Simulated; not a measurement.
**Optical spectrum of ZnSe (Stilleite), level by level**

Settings are changed, step by step, from a base run on ZnSe (Stilleite).

Method: DFT, PBE, plane-wave PAW, default files, scalar-relativistic, independent-particle optical response without local fields.

In doubt: masses and optical values from hybrid runs of this build are listed as unsure, which bears on optical spectra.

### 1. Set-up

It takes space group F-43m (No. 216, cubic). The conventional cell has a = 5.668 Å, b = 5.668 Å, c = 5.668 Å, α = 90.00°, β = 90.00°, γ = 90.00°. Se has 4 Zn at 2.45 Å nearest. Nearest to Zn lie 4 Se at 2.45 Å. Farther neighbours and most contacts between anions are not listed.

### 2. Spectrum

With the density converged, the vertical transitions are summed over the zone.

File input.yaml:

```yaml
crystal:
  lattice:
    - [0.0, 2.8338, 2.8338]
    - [2.8338, 0.0, 2.8338]
    - [2.8338, 2.8338, 0.0]
  atoms:
    - { symbol: Se, position: [0.75, 0.75, 0.75] }
    - { symbol: Zn, position: [0.0, 0.0, 0.0] }
kpoints:
  mp_grid: { grid: [7, 7, 7] }
scf:
  occupations: { method: fixed }
hamiltonian:
  xc: pbe
  pseudopotentials: { kind: paw }
output:
  optics:
    e_range: [0, 20]
    de: 0.05
    sigma: 0.1
    nscf_kmesh: { grid: [8, 8, 8] }
    bands: { spectra_wanted_up_to: 20 }
```

Command:

```
$ dft run input.yaml --threads 4 --pin off --max-ram 8192MiB --backend cpu --events-out ev --progress --plain --runs-dir out
```

Numbers of over 12 decimals in the logs are rounded to 6 here.

Output:

```text
[...]
Crystal: 2 atoms, lattice volume = 45.513 Å³
Basis set: ecut = 420 eV, 893 PW (Γ)
Bands: 18, of which v1, the nominal top of the filled ones, is band 14 counted from 1 (13 counted from 0)
[...]
Space group: F-43m (ITA 216), of the structure as read, at distance tolerance 3.6e-5 Å
k-points: 20 of 343 (time reversal used)
[...]
preconditioner: auto → none  [insulator: Δε(μ)=1.281 eV  Ē_g=11.914 eV  n_scr=14 (ndim 8)  ℏωp=23.4 eV  f_vac=0.121  ε∞_Penn≈4.8]
[...]
SCF 1 converged in 9 iterations: F = -8789.524996 eV  dr2 = 3.36e-13
[...]
SCF converged after 9 iterations
Free energy (F): -8789.524996 eV
[...]
Fermi energy:    6.779393 eV
[...]
(head of the table of spectra)
# eps_inf(xx yy zz) = 7.654810 7.654810 7.654810
# eps_inf_bands = all
# eps_inf_summed_bands(xx yy zz) = 7.589441 7.589441 7.589441
# eps_inf_completed(xx yy zz) = 7.654810 7.654810 7.654810
# k_sum = mesh_cells
# eps2_relative_error = 0.0019
# eps_inf_relative_error = 0.0037
# f_sum_n_eff(xx yy zz) = 10.488535 10.488535 10.488535 of n_electrons = 28.000000
# f_sum_n_eff_momentum_only(xx yy zz) = 9.002925 9.002925 9.002925
# n_bands = 37
# n_bands_set_by = photon_energy
# valid_up_to_ev = 30.083833
# evaluated_top_ev = 83.800000
# all_electron_strengths = true
# band_completion = completed
# lanczos_steps = 7
# wanted_up_to_ev = 20.000000
# change_inside_cells = 0.0002 (estimated)
```

Elapsed: 7.8 s, on 4 threads of Arm Neoverse V1, shared host; peak memory 0.64 GiB; 29 s of CPU time.

This step gave:

```
electronic dielectric constant ε∞, mean over x, y and z (by symmetry where fewer were run)                                                          : 7.655
absorption onset, first axis (α over 10⁴ cm⁻¹, or the direct gap if that lies higher)                                                               : 1.345 eV
main peak of Im epsilon, first axis                                                                                                                 : 5.385 eV
photocurrent from vertical transitions in a film 500 nm thick on a perfect mirror (two passes), AM1.5G, no front reflection, all carriers collected : 33.67 mA/cm²
least direct gap on the mesh                                                                                                                        : 1.288 eV
bands summed                                                                                                                                        : 37
spectra valid up to                                                                                                                                 : 30.08 eV
program's estimate of the k-sum error in Im epsilon                                                                                                 : 0.19 %
electrons in the f-sum                                                                                                                              : 10.49
```

The Im ε, any direction has structure finer than the step of the table below, so its rows give means over 0.5 eV, whole bins alone (the curve runs from 0 to 20 eV). Peaks (eV: height): 5.40: 23.6, 6.95: 10.3.

The Im ε, any direction by photon energy; means over each step:

| photon energy (eV) | Im ε, any direction |
| --- | --- |
| 0.5 | 0 |
| 1.0 | 0.0105 |
| 1.5 | 0.780 |
| 2.0 | 1.37 |
| 2.5 | 1.82 |
| 3.0 | 2.82 |
| 3.5 | 7.28 |
| 4.0 | 6.92 |
| 4.5 | 6.14 |
| 5.0 | 8.22 |
| 5.5 | 17.7 |
| 6.0 | 9.09 |
| 6.5 | 6.28 |
| 7.0 | 8.72 |
| 7.5 | 7.03 |
| 8.0 | 4.96 |
| 8.5 | 3.77 |
| 9.0 | 2.71 |
| 9.5 | 2.15 |
| 10.0 | 2.33 |
| 10.5 | 1.92 |
| 11.0 | 1.36 |
| 11.5 | 1.33 |
| 12.0 | 1.22 |
| 12.5 | 0.949 |
| 13.0 | 0.894 |
| 13.5 | 0.771 |
| 14.0 | 0.580 |
| 14.5 | 0.523 |
| 15.0 | 0.495 |
| 15.5 | 0.468 |
| 16.0 | 0.534 |
| 16.5 | 0.492 |
| 17.0 | 0.440 |
| 17.5 | 0.367 |
| 18.0 | 0.364 |
| 18.5 | 0.355 |
| 19.0 | 0.403 |
| 19.5 | 0.367 |

### 3. Base functional on a coarse mesh, 7×7×7

To tell the functional's effect from that of the sum over k, the base functional is repeated as a sum at the points of a coarse mesh.

input.yaml, the sections that differ from step 2:

```yaml
kpoints:
  mp_grid: { grid: [5, 5, 5] }
scf:
  occupations: { method: fixed }
  n_extra_bands: 12
output:
  optics:
    e_range: [0, 12]
    de: 0.05
    sigma: 0.2
    nscf_kmesh: { grid: [7, 7, 7] }
    kdotp_interpolation: "off"
    bands: scf
# crystal, hamiltonian: as in step 2
```

Output:

```text
[...]
Crystal: 2 atoms, lattice volume = 45.513 Å³
Basis set: ecut = 420 eV, 893 PW (Γ)
Bands: 26, of which v1, the nominal top of the filled ones, is band 14 counted from 1 (13 counted from 0)
[...]
k-points: 10 of 125 (time reversal used)
[...]
SCF 1 converged in 9 iterations: F = -8789.508133 eV  dr2 = 1.01e-13
[...]
SCF converged after 9 iterations
Free energy (F): -8789.508133 eV
[...]
Fermi energy:    6.788540 eV
[...]
(head of the table of spectra)
# eps_inf(xx yy zz) = 8.532841 8.532841 8.532841
# eps_inf_bands = summed_by_request
# eps_inf_summed_bands(xx yy zz) = 8.532841 8.532841 8.532841
# k_sum = mesh_points (output.optics.kdotp_interpolation: off)
# eps_inf_relative_error = 0.1695
# f_sum_n_eff(xx yy zz) = 9.189771 9.189771 9.189771 of n_electrons = 28.000000
# f_sum_n_eff_momentum_only(xx yy zz) = 8.312609 8.312609 8.312609
# n_bands = 26
# valid_up_to_ev = 19.040308
# evaluated_top_ev = 74.100000
# all_electron_strengths = true
```

Run time: 1.7 s. Hardware: 4 threads; peak memory 0.3 GiB.

This step gave:

```
electronic dielectric constant ε∞, mean over x, y and z (by symmetry where fewer were run) : 8.533
least direct gap on the mesh                                                               : 1.284 eV
bands summed                                                                               : 26
spectra valid up to                                                                        : 19.04 eV
electrons in the f-sum                                                                     : 9.190
```

The sum runs over mesh points 0.27 Å⁻¹ apart with no interpolation, so peaks are partly noise of the mesh and static values carry its error.

The runs together. The Im ε by photon energy; read off at these points:

```
photon energy (eV)  base run  base functional on a coarse mesh, 7×7×7
              0.50         0                                        0
              1.00         0                                    0.767
              1.50     0.868                                     1.79
              2.00      1.38                                   9.8e-4
              2.50      1.81                                     5.62
              3.00      2.69                                    0.823
              3.50      8.43                                     11.3
              4.00      6.89                                    0.816
              4.50      6.09                                     14.0
              4.60      6.06                                     15.1
              5.00      6.86                                     3.91
              5.35      23.0                                     22.1
              5.40      23.6                                     21.2
              5.50      18.2                                     15.4
              6.00      8.75                                     9.92
              6.50      6.08                                     6.00
              7.00      9.98                                     13.0
              7.50      6.95                                     3.94
              8.00      4.93                                     5.87
              8.50      3.80                                     3.77
              9.00      2.70                                     2.69
              9.50      2.09                                     1.78
             10.00      2.38                                     2.43
             10.50      1.95                                     2.00
             11.00      1.32                                     1.51
             11.50      1.36                                     1.14
             12.00      1.26                                     1.19
             12.50     0.923                                        -
             13.00     0.904                                        -
             13.50     0.767                                        -
             14.00     0.564                                        -
             14.50     0.525                                        -
             15.00     0.501                                        -
             15.50     0.463                                        -
             16.00     0.545                                        -
             16.50     0.489                                        -
             17.00     0.443                                        -
             17.50     0.361                                        -
             18.00     0.368                                        -
             18.50     0.352                                        -
             19.00     0.411                                        -
             19.50     0.368                                        -
             20.00     0.358                                        -
```

ε∞ goes from 7.65 to 8.53 and the least direct gap goes from 1.29 to 1.28 eV, in 22 % of the base run's time. The lines are 0.2 eV wide here and 0.1 eV there, which moves peaks by itself. This run lacks the estimate for the higher bands; the summed bands alone gave 7.59 in the other.

### 4. Hybrid HSE06

A hybrid functional mixes in exact exchange, which opens the gap towards quasiparticle values at a higher cost.

This step: DFT, HSE06, plane-wave PAW, default files, scalar-relativistic, independent-particle optical response without local fields.

input.yaml: that of step 3 with these lines changed.

```diff
@@ -14,3 +14,3 @@
 hamiltonian:
-  xc: pbe
+  xc: hse06
   pseudopotentials: { kind: paw }
@@ -22,3 +22,2 @@
     nscf_kmesh: { grid: [7, 7, 7] }
-    kdotp_interpolation: "off"
     bands: scf
```

Output:

```text
[...]
Crystal: 2 atoms, lattice volume = 45.513 Å³
Basis set: ecut = 420 eV, 893 PW (Γ)
Bands: 26, of which v1, the nominal top of the filled ones, is band 14 counted from 1 (13 counted from 0)
[...]
k-points: 10 of 125 (time reversal used)
[...]
SCF 4 converged in 4 iterations: F = -8791.166110 eV  dr2 = 7.92e-13
[...]
Free energy (F): -8791.166110 eV
[...]
Fermi energy:    6.137442 eV
[...]
(head of the table of spectra)
# eps_inf(xx yy zz) = 5.848022 5.848022 5.848022
# eps_inf_bands = summed_by_request
# eps_inf_summed_bands(xx yy zz) = 5.848022 5.848022 5.848022
# k_sum = mesh_points (a hybrid's exchange is known at the k-points alone)
# f_sum_n_eff(xx yy zz) = 10.167885 10.167885 10.167885 of n_electrons = 28.000000
# f_sum_n_eff_momentum_only(xx yy zz) = 7.264542 7.264542 7.264542
# n_bands = 26
# valid_up_to_ev = 12.419154
# evaluated_top_ev = 79.550000
# all_electron_strengths = true
```

The job ended after 5.4 min (4 threads; peak memory 1.1 GiB; 21 min of CPU time).

Read-outs, printed or worked out from the files:

```
electronic dielectric constant ε∞, mean over x, y and z (by symmetry where fewer were run) : 5.848
least direct gap on the mesh                                                               : 2.421 eV
spectra valid up to                                                                        : 12.42 eV
electrons in the f-sum                                                                     : 10.17
```

The sum runs over mesh points 0.27 Å⁻¹ apart with no interpolation, so peaks are partly noise of the mesh and static values carry its error.

The Im ε has structure finer than the step of the table below, so its rows give means over 0.5 eV, whole bins alone (the curve runs from 0 to 12 eV). Peaks (eV: height): yardstick 1.30: 5.71, 2.60: 7.10, 3.40: 12.9, 4.60: 15.1, 5.35: 22.1, 6.00: 9.92, 7.00: 13.0; hybrid HSE06 3.70: 4.88, 4.55: 9.75, 5.75: 13.9, 6.45: 17.9, 8.05: 12.1.

The runs together. Table of Im ε by photon energy; means over each step:

```csv
photon energy (eV),yardstick,hybrid HSE06
0.5,3.8e-4,0
1.0,1.65,0
1.5,2.41,0
2.0,0.0405,0.172
2.5,4.28,1.31
3.0,2.82,0.0186
3.5,9.26,2.16
4.0,2.18,1.54
4.5,11.9,7.06
5.0,7.61,1.76
5.5,14.5,7.31
6.0,8.03,8.88
6.5,6.94,13.3
7.0,11.9,6.77
7.5,4.98,6.39
8.0,5.23,10.8
8.5,3.90,7.20
9.0,2.74,4.82
9.5,1.55,3.83
10.0,2.27,3.55
10.5,2.23,1.59
11.0,1.65,1.39
11.5,1.11,2.08
```

Against “base functional on a coarse mesh, 7×7×7”: ε∞ goes from 8.53 to 5.85 and the least direct gap goes from 1.28 to 2.42 eV, at 188 times that run's time.

### 5. Functional LDA

The cell stays as it is, so only the potential changes with the functional.

This step: DFT, LDA, plane-wave PAW, default files, scalar-relativistic, independent-particle optical response without local fields.

File input.yaml:

```yaml
crystal:
  lattice:
    - [0.0, 2.8338, 2.8338]
    - [2.8338, 0.0, 2.8338]
    - [2.8338, 2.8338, 0.0]
  atoms:
    - { symbol: Se, position: [0.75, 0.75, 0.75] }
    - { symbol: Zn, position: [0.0, 0.0, 0.0] }
kpoints:
  mp_grid: { grid: [7, 7, 7] }
scf:
  occupations: { method: fixed }
hamiltonian:
  xc: lda
  pseudopotentials: { kind: paw }
output:
  optics:
    e_range: [0, 20]
    de: 0.05
    sigma: 0.1
    nscf_kmesh: { grid: [8, 8, 8] }
    bands: { spectra_wanted_up_to: 20 }
```

Output:

```text
[...]
Crystal: 2 atoms, lattice volume = 45.513 Å³
Basis set: ecut = 420 eV, 893 PW (Γ)
Bands: 18, of which v1, the nominal top of the filled ones, is band 14 counted from 1 (13 counted from 0)
[...]
k-points: 20 of 343 (time reversal used)
[...]
SCF 1 converged in 8 iterations: F = -8630.822286 eV  dr2 = 7.51e-12
[...]
SCF converged after 8 iterations
Free energy (F): -8630.822286 eV
[...]
Fermi energy:    6.454909 eV
[...]
(head of the table of spectra)
# eps_inf(xx yy zz) = 8.247118 8.247118 8.247118
# eps_inf_bands = all
# eps_inf_summed_bands(xx yy zz) = 8.181276 8.181276 8.181276
# eps_inf_completed(xx yy zz) = 8.247118 8.247118 8.247118
# k_sum = mesh_cells
# eps2_relative_error = 0.0019
# eps_inf_relative_error = 0.0037
# f_sum_n_eff(xx yy zz) = 10.485453 10.485453 10.485453 of n_electrons = 28.000000
# f_sum_n_eff_momentum_only(xx yy zz) = 9.013590 9.013590 9.013590
# n_bands = 37
# n_bands_set_by = photon_energy
# valid_up_to_ev = 30.158116
# evaluated_top_ev = 83.800000
# all_electron_strengths = true
# band_completion = completed
# lanczos_steps = 7
# wanted_up_to_ev = 20.000000
# change_inside_cells = 0.0002 (estimated)
```

Elapsed: 7.8 s, on 4 threads; peak memory 0.64 GiB; 28 s of CPU time.

Read-outs, printed or worked out from the files:

- electronic dielectric constant ε∞, mean over x, y and z (by symmetry where fewer were run): 8.247
- absorption onset, first axis (α over 10⁴ cm⁻¹, or the direct gap if that lies higher): 1.100 eV
- main peak of Im epsilon, first axis: 5.241 eV
- photocurrent from vertical transitions in a film 500 nm thick on a perfect mirror (two passes), AM1.5G, no front reflection, all carriers collected: 43.11 mA/cm²
- least direct gap on the mesh: 1.031 eV
- bands summed: 37
- spectra valid up to: 30.16 eV
- electrons in the f-sum: 10.49

The Im ε has structure finer than the step of the table below, so its rows give means over 1 eV, whole bins alone (the curve runs from 0 to 20 eV). Peaks (eV: height): base run 5.4: 23.6, 7.0: 10.3; functional LDA 5.2: 24.3, 6.8: 10.2.

The runs together. The Im ε by photon energy; means over each step:

| photon energy (eV) | base run | functional LDA |
| --- | --- | --- |
| 1 | 0.136 | 0.456 |
| 2 | 1.36 | 1.71 |
| 3 | 3.51 | 4.99 |
| 4 | 7.04 | 6.91 |
| 5 | 10.9 | 12.5 |
| 6 | 9.72 | 8.55 |
| 7 | 7.82 | 7.91 |
| 8 | 5.06 | 4.77 |
| 9 | 2.79 | 2.60 |
| 10 | 2.22 | 2.14 |
| 11 | 1.46 | 1.38 |
| 12 | 1.18 | 1.11 |
| 13 | 0.883 | 0.854 |
| 14 | 0.603 | 0.587 |
| 15 | 0.493 | 0.484 |
| 16 | 0.510 | 0.510 |
| 17 | 0.436 | 0.431 |
| 18 | 0.358 | 0.348 |
| 19 | 0.385 | 0.380 |

ε∞ goes from 7.65 to 8.25, the least direct gap goes from 1.29 to 1.03 eV, the onset goes from 1.34 to 1.10 eV and the main peak goes from 5.38 to 5.24 eV, at about the same cost.

[end of part 1 of 2]

[Logs are printed without paths, hosts, clocks, repeated set-up lines and the standing remarks that a program may print on its own settings, such as how far it seeks lower states.]

[Hosts, paths, dates, database ids (printed as entryN), source tags and the programs' standing remarks are cut or masked in the printed files.]
